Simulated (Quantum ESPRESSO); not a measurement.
# BaF2 (Frankdicksonite): pressure against volume, fitted and tested on a withheld row

System: BaF2 (Frankdicksonite), 1 Ba and 2 F in the cell, space group Fm-3m. From the study “BaF2 (Frankdicksonite): from Born charge to LO-TO splitting”.

Method: DFT LDA, scalar-relativistic, plane waves, PseudoDojo norm-conserving pseudopotentials (Quantum ESPRESSO 7.5). Settings shared by all rows: cutoff 92 Ry, 8×8×8 k-mesh, fixed occupations, SCF threshold 1.00e-12 Ry.

Each row is one run; the cell is scaled evenly and the fractional positions agree within 0.0002.

Computed values, one withheld (times on 4 MPI ranks of Arm Neoverse V1, shared host):

```csv
volume (Å³/atom),pressure (GPa),time
17.433,5.107,16 s
17.989,?,17 s
18.545,-0.008,16 s
19.102,-1.970,19 s
19.658,-3.618,21 s
```

Choose a law, fit it, and give the withheld pressure (volume = 17.989 Å³/atom).

**Law.** The bulk modulus is B = −dP/d ln V, and it changes with volume, so the pressure is fitted as a parabola in u = ln(V/18.545). In symbols, P = c0 + c1 u + c2 u², with pressure in GPa.

**Fit.** Least squares on 4 rows gives c0 = -3.3774e-4, c1 = -71.9839 and c2 = 171.303.

```
volume (Å³/atom)          u  computed      fit  computed − fit
          17.433  -0.061835     5.107   5.1058          0.0012
          18.545          0    -0.008  -0.0003         -0.0077
          19.102   0.029593    -1.970  -1.9805          0.0105
          19.658   0.058284    -3.618  -3.6139         -0.0041
```

At V = 18.545, where u = 0, the slope gives B = −dP/d ln V = 72 GPa. The fit crosses zero pressure at u = -4.7e-6, V = 18.54 Å³/atom.

**Prediction.** At volume = 17.989 Å³/atom, u = -0.03044, so the law predicts 2.3496 GPa. The computed value is 2.328 GPa, 0.0216 below the prediction (0.9 % of it). The row lies between fitted rows, so this is an interpolation.

[Host names and launcher messages were left out of these logs when they were recorded.]

[Logs are printed without paths, hosts, clocks, repeated set-up lines and the standing remarks that a program may print on its own settings, such as how far it seeks lower states.]

[Hosts, paths, dates, database ids (printed as entryN), source tags and the programs' standing remarks are cut or masked in the printed files.]
